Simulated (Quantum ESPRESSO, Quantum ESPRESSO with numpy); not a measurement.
## K2Te: Seebeck coefficient, 900 K against p-type doping, fitted and tested on a withheld row

The database entry behind the starting cell differs from later determinations by our own check (0.1 to 0.3 % short, probably kX units), so it need not match the best structure at ambient conditions.

System: K2Te, 2 K and 1 Te in the cell, space group Fm-3m. Cell as run: a = 5.567, b = 5.567, c = 5.567 Å, angles 60.0, 60.0, 60.0°, 3 atoms. From the study “Carriers in K2Te”.

Method: DFT LDA, scalar-relativistic, plane waves, GBRV ultrasoft pseudopotentials (Quantum ESPRESSO 7.5). Settings shared by all rows: cutoff 40 Ry. Semilocal functionals usually give gaps that are too small, and light masses that are too light along with them. Spin–orbit coupling is left out, which can shift and split bands of the heavier elements.

Mean of the diagonal.

Computed values, one withheld:

```
p-type doping (cm⁻³)  Seebeck coefficient, 900 K (μV/K)
            1.000e17                                  ?
            1.000e18                              972.4
            3.000e18                              877.7
            1.000e19                              774.0
            3.000e19                              679.3
            1.000e20                              575.4
            3.000e20                              480.5
            1.000e21                              375.6
```

**Question.** What Seebeck coefficient, 900 K should the row at p-type doping = 1.000e17 cm⁻³ hold? Fit a suitable law to the other rows.

**Law.** For a non-degenerate semiconductor the Seebeck coefficient moves by (k/e) ln 10 = 198 μV/K for each decade of carriers, a straight line in log10 n. Only rows with |S| over 200 μV/K (a picked bound, near the onset of degeneracy) and past any maximum of |S| are used. In symbols, S = c0 + c1 log10 n, with Seebeck coefficient, 900 K in μV/K.

**Fit.** Least squares on 7 rows: the means are 19.4901 for log10 n and 676.414 for the value; the sums about the means are Sxx = 7.00091 and Sxy = -1391.89. So c1 = Sxy/Sxx = -198.816 and c0 = 676.414 − c1 × 19.4901 = 4551.36.

```
p-type doping (cm⁻³)  log10 n  computed     fit  computed − fit
            1.000e18       18     972.4  972.67           -0.27
            3.000e18   18.477     877.7  877.84           -0.14
            1.000e19       19     774.0  773.86            0.14
            3.000e19   19.477     679.3  679.02            0.28
            1.000e20       20     575.4  575.04            0.36
            3.000e20   20.477     480.5  480.20            0.30
            1.000e21       21     375.6  376.22           -0.62
```

The slope is -199 μV/K a decade, 100 % of the non-degenerate 198.

**Prediction.** At p-type doping = 1.000e17 cm⁻³, log10 n = 17, so the law predicts 1171.49 μV/K. The computed value is 1168.6 μV/K, 2.89 below the prediction (0.2 % of it). The row lies beyond the fitted rows, so this is an extrapolation. The miss is 8.6 times the rms residual of the fit, 0.34.

Measured cost of this study's runs, whether or not they are used above (Quantum ESPRESSO's pw.x, LDA, K2Te, 3 atoms, cutoff 40 Ry), all on 4 MPI ranks of Arm Neoverse V2, shared host:

| run | k-mesh | dense mesh | runs | wall time |
| --- | --- | --- | --- | --- |
| SCF | 4×4×4 | – | 1 | 5.7 s |
| cell relaxation | 6×6×6 | – | 1 | 69 s |
| SCF | 6×6×6 | – | 1 | 14 s |
| states at fixed density | 14×14×14 | 14×14×14 | 1 | 46 s |
| bands at fixed density | – | – | 4 | 10 to 74 s each |

Each time is that of one step. Some steps read the files of earlier runs, which need not all be listed here.

[Launcher and loader lines and one remark on files are left out of these logs.]

[Logs are printed without paths, hosts, clocks, repeated set-up lines and the standing remarks that a program may print on its own settings, such as how far it seeks lower states.]

[Hosts, paths, dates, database ids (printed as entryN), source tags and the programs' standing remarks are cut or masked in the printed files.]
